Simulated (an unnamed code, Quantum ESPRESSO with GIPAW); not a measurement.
# NMR of Ge3SiLi4O4N4, a substituted cell of LiSiNO, part 2 of 2

The unnamed code and Quantum ESPRESSO with GIPAW; PBE.

So far. Step 2 (Electric field gradients): The largest coupling is 26.0 MHz, on Ge3 (Ge[4]).

The structure was built from a prototype and need not be the compound's stable phase.

### 3. The SCF step for GIPAW

Level of this step: DFT, PBE, plane-wave PAW (pslibrary 1.0.0 recipes), scalar-relativistic, ground state (Quantum ESPRESSO with GIPAW).

The magnetic response is built on the occupied wave functions of its own program, converged tightly since errors pass straight into the currents.

A patched development version of Quantum ESPRESSO. The PAW files were made with ld1.x from the pslibrary 1.0.0 recipes, with GIPAW reconstruction switched on.

scf.in reads:

```
&control
  calculation = 'scf'
  prefix = 'x'
  outdir = './tmp/'
  pseudo_dir = './'
/
&system
  ibrav = 0
  nat = 16
  ntyp = 5
  ecutwfc = 50
  ecutrho = 340
  nbnd = 51
  nosym = .true.
/
&electrons
  conv_thr = 1.0d-09
  mixing_beta = 0.7
  electron_maxstep = 100
/
ATOMIC_SPECIES
  Ge 72.630 Ge.pbe-dn-kjpaw_psl.1.0.0-gipaw.UPF
  Si 28.085 Si.pbe-n-kjpaw_psl.1.0.0-gipaw.UPF
  Li 6.940 Li.pbe-sl-kjpaw_psl.1.0.0-gipaw.UPF
  O 15.999 O.pbe-n-kjpaw_psl.1.0.0-gipaw.UPF
  N 14.007 N.pbe-n-kjpaw_psl.1.0.0-gipaw.UPF
CELL_PARAMETERS angstrom
  5.40168492 0.00239626 0.00066152
  0.00293261 6.50985828 0.00454571
  0.00060552 0.00339986 4.98159837
ATOMIC_POSITIONS crystal
  Ge 0.57432827 0.87768129 0.01062751
  Ge 0.92154859 0.87749428 0.51101198
  Ge 0.41495859 0.12995944 0.51156260
  Si 0.07530549 0.12587855 0.01234389
  Li 0.10381581 0.60385097 -0.00905289
  Li 0.90102412 0.38861616 0.49173314
  Li 0.40193777 0.61349623 0.49355611
  Li 0.60303298 0.38961858 -0.00746701
  O 0.55672807 0.35991794 0.60164135
  O 0.95414300 0.34277024 0.09951784
  O 0.44880890 0.64173115 0.10483726
  O 0.05420698 0.64248330 0.59984399
  N 0.90104325 0.91325174 0.13607172
  N 0.09741959 0.10127756 0.65970699
  N 0.59452621 0.89872856 0.63513434
  N 0.38020640 0.10038001 0.13783419
K_POINTS automatic
  2 2 2 1 1 1
```

On the command line:

```sh
$ mpirun -np 4 pw.x -nk 2 -in scf.in > scf.out
```

Output:

```text
bravais-lattice index     =            0
     lattice parameter (alat)  =      10.2077  a.u.
     unit-cell volume          =    1182.1315 (a.u.)^3
     number of atoms/cell      =           16
     number of atomic types    =            5
     number of electrons       =       102.00
     number of Kohn-Sham states=           51
     kinetic-energy cutoff     =      50.0000  Ry
     charge density cutoff     =     340.0000  Ry
     scf convergence threshold =      1.0E-09
     mixing beta               =       0.7000
     number of iterations used =            8  plain     mixing
     Exchange-correlation= SLA-PW-PBX-PBC
                           (   1   4   3   4   0   0   0)
[...]
Ge               14.00    72.63000     Ge( 1.00)
     Si                4.00    28.08500     Si( 1.00)
     Li                3.00     6.94000     Li( 1.00)
     O                 6.00    15.99900     O ( 1.00)
     N                 5.00    14.00700     N ( 1.00)

     No symmetry found
[...]
number of k points=     4
[...]
Dense  grid:   125115 G-vectors     FFT dimensions: (  60,  75,  60)

     Smooth grid:    56409 G-vectors     FFT dimensions: (  45,  60,  45)

     Check: negative core charge=   -0.000004

     Initial potential from superposition of free atoms

     starting charge     101.9787, renormalised to     102.0000
     Starting wfcs are   83 randomized atomic wfcs

     Self-consistent Calculation

     iteration #  1     ecut=    50.00 Ry     beta= 0.70
     Davidson diagonalization with overlap
     ethr =  1.00E-02,  avg # of iterations =  2.0

     total energy              =   -1331.78641924 Ry
     estimated scf accuracy    <       4.32015370 Ry

     iteration #  2     ecut=    50.00 Ry     beta= 0.70
     Davidson diagonalization with overlap
     ethr =  4.24E-03,  avg # of iterations =  5.0

     total energy              =   -1333.06427235 Ry
     estimated scf accuracy    <       5.28620873 Ry

     iteration #  3     ecut=    50.00 Ry     beta= 0.70
     Davidson diagonalization with overlap
     ethr =  4.24E-03,  avg # of iterations =  6.5

     total energy              =   -1333.56083321 Ry
     estimated scf accuracy    <       0.39159532 Ry

     iteration #  4     ecut=    50.00 Ry     beta= 0.70
     Davidson diagonalization with overlap
     ethr =  3.84E-04,  avg # of iterations =  7.0

     total energy              =   -1334.06642110 Ry
     estimated scf accuracy    <       0.62359250 Ry

     iteration #  5     ecut=    50.00 Ry     beta= 0.70
     Davidson diagonalization with overlap
     ethr =  3.84E-04,  avg # of iterations =  1.5

     total energy              =   -1333.85905425 Ry
     estimated scf accuracy    <       0.32735969 Ry

     iteration #  6     ecut=    50.00 Ry     beta= 0.70
     Davidson diagonalization with overlap
     ethr =  3.21E-04,  avg # of iterations =  5.0

     total energy              =   -1334.00404314 Ry
     estimated scf accuracy    <       0.41629726 Ry

[...]
total energy              =   -1334.04776653 Ry
[...]
iteration # 25     ecut=    50.00 Ry     beta= 0.70
     Davidson diagonalization with overlap
     ethr =  8.91E-12,  avg # of iterations =  5.0

     total energy              =   -1334.04776654 Ry
     estimated scf accuracy    <          7.1E-09 Ry

     iteration # 26     ecut=    50.00 Ry     beta= 0.70
     Davidson diagonalization with overlap
     ethr =  6.96E-12,  avg # of iterations =  2.0

     total energy              =   -1334.04776654 Ry
     estimated scf accuracy    <          1.4E-09 Ry

     iteration # 27     ecut=    50.00 Ry     beta= 0.70
     Davidson diagonalization with overlap
     ethr =  1.39E-12,  avg # of iterations =  5.0

     End of self-consistent calculation
     [one-electron energies left out]

!    total energy              =   -1334.04776654 Ry
     total all-electron energy =    -14275.346380 Ry
     estimated scf accuracy    <          6.0E-11 Ry

     The total energy is the sum of the following terms:
     one-electron contribution =    -588.27982597 Ry
     hartree contribution      =     354.67127646 Ry
     xc contribution           =    -192.36388676 Ry
     ewald contribution        =    -452.26251391 Ry
     one-center paw contrib.   =    -455.81281637 Ry

     convergence has been achieved in  27 iterations
[...]
JOB DONE.
```

### 4. Magnetic response

A weak, long-wave magnetic field induces currents, and the field that they make at each nucleus is its shielding.

nmr.in reads:

```
&inputgipaw
  job = 'nmr'
  prefix = 'x'
  tmp_dir = './tmp/'
  restart_mode = 'from_scratch'
  verbosity = 'low'
  q_gipaw = 0.01
  spline_ps = .true.
  conv_threshold = 1.0d-12
  use_nmr_macroscopic_shape = .false.
  pawproj(1) = .true.
  pawproj(2) = .true.
  pawproj(3) = .true.
  pawproj(4) = .true.
  pawproj(5) = .true.
/
```

On the command line:

```sh
$ mpirun -np 4 gipaw.x -in nmr.in > nmr.out
```

Output:

```text
[banner, memory and clock lines left out]
[a note of our patched build left out]

     Parallelizing q-star over 1 images

     IMPORTANT: XC functional enforced from input :
     Exchange-correlation= PBE
                           (   1   4   3   4   0   0   0)
     Any further DFT definition will be discarded
     Please, verify this is what you really want

     Check: negative core charge=   -0.000004
[...]
alpha_pv=     84.5455 eV

     spline_ps is .false., expect some extrapolation errors

     q-space interpolation up to    60.00 Rydberg

     GIPAW job: nmr
     NMR macroscopic correction: no
[...]
Computing the magnetic susceptibility     isolve=0    ethr=  0.1000E-11
     Starting from scratch
     k-point #    1 of     4      pool #  1
[...]
End of magnetic susceptibility calculation

     f-sum rule (1st term):
           -71.8691         -0.0024          0.0011
            -0.0016        -71.9274          0.0005
            -0.0013          0.0001        -71.8665

     f-sum rule (2nd term):
            -1.0017         -0.0002          0.0007
             0.0004         -1.0008          0.0009
             0.0003          0.0014         -1.0060

     f-sum rule (should be   -73.0639):
           -72.8708         -0.0026          0.0018
            -0.0012        -72.9283          0.0014
            -0.0010          0.0015        -72.8725

[... susceptibilities left out ...]
     Contributions to the NMR chemical shifts: -------------------------------

     Macroscopic shape contribution in ppm:                    0.00
             0.0000          0.0000          0.0000
             0.0000          0.0000          0.0000
             0.0000          0.0000          0.0000

     Core contribution in ppm:

     Atom  1  Ge  pos: (  0.574806  1.058002  0.010610)  core sigma:        2451.73
     Atom  2  Ge  pos: (  0.922082  1.058245  0.472122)  core sigma:        2451.73
     Atom  3  Ge  pos: (  0.415086  0.157127  0.471939)  core sigma:        2451.73
     Atom  4  Si  pos: (  0.075375  0.151744  0.011499)  core sigma:         837.79
     Atom  5  Li  pos: (  0.104143  0.727773 -0.007828)  core sigma:           0.00
     Atom  6  Li  pos: (  0.901290  0.469051  0.453929)  core sigma:           0.00
     Atom  7  Li  pos: (  0.402326  0.739846  0.455738)  core sigma:           0.00
     Atom  8  Li  pos: (  0.603244  0.469813 -0.006485)  core sigma:           0.00
     Atom  9  O   pos: (  0.556991  0.434382  0.555223)  core sigma:         271.07
     Atom 10  O   pos: (  0.954340  0.413577  0.092184)  core sigma:         271.07
     Atom 11  O   pos: (  0.449169  0.773649  0.097279)  core sigma:         271.07
     Atom 12  O   pos: (  0.054623  0.774692  0.553742)  core sigma:         271.07
     Atom 13  N   pos: (  0.901554  1.101094  0.126368)  core sigma:         235.78
     Atom 14  N   pos: (  0.097549  0.122513  0.608499)  core sigma:         235.78
     Atom 15  N   pos: (  0.595085  1.083769  0.586569)  core sigma:         235.78
     Atom 16  N   pos: (  0.380276  0.121229  0.127246)  core sigma:         235.78

     Bare contribution in ppm:

     Atom  1  Ge  pos: (  0.574806  1.058002  0.010610)  bare sigma:          25.17
[...]
Atom  2  Ge  pos: (  0.922082  1.058245  0.472122)  bare sigma:          25.37
[...]
Atom  3  Ge  pos: (  0.415086  0.157127  0.471939)  bare sigma:          25.39
[...]
Atom  4  Si  pos: (  0.075375  0.151744  0.011499)  bare sigma:         -31.81
[...]
Atom  5  Li  pos: (  0.104143  0.727773 -0.007828)  bare sigma:          11.05
[...]
Atom  6  Li  pos: (  0.901290  0.469051  0.453929)  bare sigma:          11.08
[...]
Atom  7  Li  pos: (  0.402326  0.739846  0.455738)  bare sigma:          11.20
[...]
Atom  3  Ge  pos: (  0.415086  0.157127  0.471939)  para_lq sigma:       -1211.26
[...]
Atom  4  Si  pos: (  0.075375  0.151744  0.011499)  para_lq sigma:           6.24
[...]
Atom  5  Li  pos: (  0.104143  0.727773 -0.007828)  para_lq sigma:          -0.22
[...]
Atom  6  Li  pos: (  0.901290  0.469051  0.453929)  para_lq sigma:          -0.23
[...]
Atom  7  Li  pos: (  0.402326  0.739846  0.455738)  para_lq sigma:          -0.24
[...]
Atom  8  Li  pos: (  0.603244  0.469813 -0.006485)  para_lq sigma:          -0.22
[...]
Atom  9  O   pos: (  0.556991  0.434382  0.555223)  para_lq sigma:        -214.73
[...]
Atom 10  O   pos: (  0.954340  0.413577  0.092184)  para_lq sigma:        -207.12
[...]
Atom 11  O   pos: (  0.449169  0.773649  0.097279)  para_lq sigma:        -214.71
[...]
Atom 12  O   pos: (  0.054623  0.774692  0.553742)  para_lq sigma:        -214.95
[...]
Atom 13  N   pos: (  0.901554  1.101094  0.126368)  para_lq sigma:         -53.32
[...]
Atom 14  N   pos: (  0.097549  0.122513  0.608499)  para_lq sigma:         -53.19
[...]
Atom 15  N   pos: (  0.595085  1.083769  0.586569)  para_lq sigma:         -54.24
[...]
Atom 16  N   pos: (  0.380276  0.121229  0.127246)  para_lq sigma:         -53.25
[...]
Total NMR chemical shifts in ppm: ---------------------------------------
     (adopting the Simpson convention for anisotropy and asymmetry)-----------

     Atom  1  Ge  pos: (  0.574806  1.058002  0.010610)  Total sigma:        1245.11
[...]
Ge      1    anisotropy:    247.10    eta:    0.1111
[...]
Atom  2  Ge  pos: (  0.922082  1.058245  0.472122)  Total sigma:        1258.95
[...]
Ge      2    anisotropy:    280.73    eta:    0.0954
[...]
Atom  3  Ge  pos: (  0.415086  0.157127  0.471939)  Total sigma:        1260.81
[...]
Ge      3    anisotropy:    276.18    eta:    0.0387
[...]
Atom  4  Si  pos: (  0.075375  0.151744  0.011499)  Total sigma:         373.69
[...]
Si      4    anisotropy:     97.53    eta:    0.1258
[...]
Atom  5  Li  pos: (  0.104143  0.727773 -0.007828)  Total sigma:          79.21
[...]
Li      5    anisotropy:     -6.58    eta:    0.3319
[...]
Atom  6  Li  pos: (  0.901290  0.469051  0.453929)  Total sigma:          79.03
[...]
Li      6    anisotropy:     -6.61    eta:    0.8440
[...]
Atom  7  Li  pos: (  0.402326  0.739846  0.455738)  Total sigma:          78.96
[...]
Li      7    anisotropy:     -5.79    eta:    0.7005
[...]
Atom  8  Li  pos: (  0.603244  0.469813 -0.006485)  Total sigma:          79.24
[...]
Li      8    anisotropy:     -6.77    eta:    0.7747
[...]
Atom  9  O   pos: (  0.556991  0.434382  0.555223)  Total sigma:         187.51
[...]
O       9    anisotropy:     45.45    eta:    0.9836
[...]
Atom 10  O   pos: (  0.954340  0.413577  0.092184)  Total sigma:         187.83
[...]
O      10    anisotropy:     36.43    eta:    0.8553
[...]
Atom 11  O   pos: (  0.449169  0.773649  0.097279)  Total sigma:         178.22
[...]
O      11    anisotropy:     33.54    eta:    0.6104
[...]
Atom 12  O   pos: (  0.054623  0.774692  0.553742)  Total sigma:         184.43
[...]
O      12    anisotropy:     56.86    eta:    0.3724
[...]
Atom 13  N   pos: (  0.901554  1.101094  0.126368)  Total sigma:         119.38
[...]
N      13    anisotropy:     19.30    eta:    0.1590
[...]
Atom 14  N   pos: (  0.097549  0.122513  0.608499)  Total sigma:         117.86
[...]
N      14    anisotropy:    -18.08    eta:    0.9283
[...]
Atom 15  N   pos: (  0.595085  1.083769  0.586569)  Total sigma:         109.03
[...]
N      15    anisotropy:     18.83    eta:    0.4421
[...]
Atom 16  N   pos: (  0.380276  0.121229  0.127246)  Total sigma:         120.25
[...]
N      16    anisotropy:     38.82    eta:    0.1783
[...]
```

This build of gipaw.x prints that it isn't audited and that its numbers are no references by themselves.

The f-sum rule, a check on cutoff and mesh, is missed by at most 0.19 electrons on its diagonal, or 0.01 an atom.

A miss over 0.008 electrons an atom is taken as too large, so these shieldings are not used. Thin k sampling, cutoff and PAW data all enter the sum rule, and none was varied here.

### 5. Sites, surroundings and quadrupolar couplings

The field gradients don't hang on that run, so they can still be read by class. Neighbours count within bond cut-offs, each next neighbour once. C_Q is for 7Li, 17O, 14N and 73Ge.

| atom | surroundings | further | mean bond (Å) | C_Q (MHz) | η_Q |
| --- | --- | --- | --- | --- | --- |
| Ge1 | Ge[4] | N3O; next 4 Ge, 2 Si (an anion bridges three) | 1.852 | 25.5 | 0.20 |
| Ge2 | Ge[4] | N3O; next 4 Ge, 2 Si (an anion bridges three) | 1.850 | 25.2 | 0.12 |
| Ge3 | Ge[4] | N3O; next 4 Ge, 2 Si (an anion bridges three) | 1.848 | 26.0 | 0.20 |
| Si4 | SiN3O | next 6 Ge (an anion bridges three) | 1.734 | - | - |
| Li5 | Li[4] | NO3 | 2.077 | -0.184 | 0.22 |
| Li6 | Li[4] | NO3 | 2.044 | -0.159 | 0.35 |
| Li7 | Li[4] | NO3 | 2.023 | -0.142 | 0.29 |
| Li8 | Li[4] | NO3 | 2.060 | -0.175 | 0.28 |
| O9 | non-bridging Ge-O | near 3 Li | 1.742 | -6.40 | 0.04 |
| O10 | non-bridging Si-O | near 3 Li | 1.616 | -3.02 | 0.15 |
| O11 | non-bridging Ge-O | near 3 Li | 1.743 | -6.37 | 0.06 |
| O12 | non-bridging Ge-O | near 3 Li | 1.745 | -6.39 | 0.05 |
| N13 | N on 3 (GeGeSi) | near 1 Li | 1.852 | -2.83 | 0.39 |
| N14 | N on 3 (GeGeSi) | near 1 Li | 1.846 | -2.78 | 0.32 |
| N15 | N on 3 (GeGeGe) | near 1 Li | 1.882 | -2.92 | 0.04 |
| N16 | N on 3 (GeGeSi) | near 1 Li | 1.850 | -2.75 | 0.40 |

### 6. What came out

| Property | Result |
| --- | --- |
| 7Li, Li with 4 neighbours | 4 atoms, mean P_Q 0.17 MHz |
| 17O, non-bridging Ge-O | 3 atoms, mean P_Q 6.39 MHz |
| 17O, non-bridging Si-O | 1 atom, mean P_Q 3.03 MHz |
| 14N, N on 3 (GeGeGe) | 1 atom, mean P_Q 2.92 MHz |
| 14N, N on 3 (GeGeSi) | 3 atoms, mean P_Q 2.85 MHz |
| 73Ge, Ge with 4 neighbours | 3 atoms, mean P_Q 25.71 MHz |

**Reading.** The shieldings were not obtained, since the f-sum rule is missed by 0.19 electrons; the structure and its quadrupolar couplings stand. The cell grew by 7.6 % in volume. This is a single arrangement with periodic repeats, not an average over the disorder. In tests on four oxide crystals this set-up gave field gradients 4 to 9 % above those of a second PAW code at oxygen, and 6 % below at Al in corundum.

[Banner, clock, file and message-heading lines were taken out of the pw.x and gipaw.x logs.]

[Logs are printed without paths, hosts, clocks, repeated set-up lines and the standing remarks that a program may print on its own settings, such as how far it seeks lower states.]

[Hosts, paths, dates, database ids (printed as entryN), source tags and the programs' standing remarks are cut or masked in the printed files.]

[Where a shifted k mesh is named, it is that of the shielding runs; field gradients and relaxations by the unnamed code can have run on the unshifted mesh.]

[This study's Quantum ESPRESSO runs used a patched development version (8.0dev).]
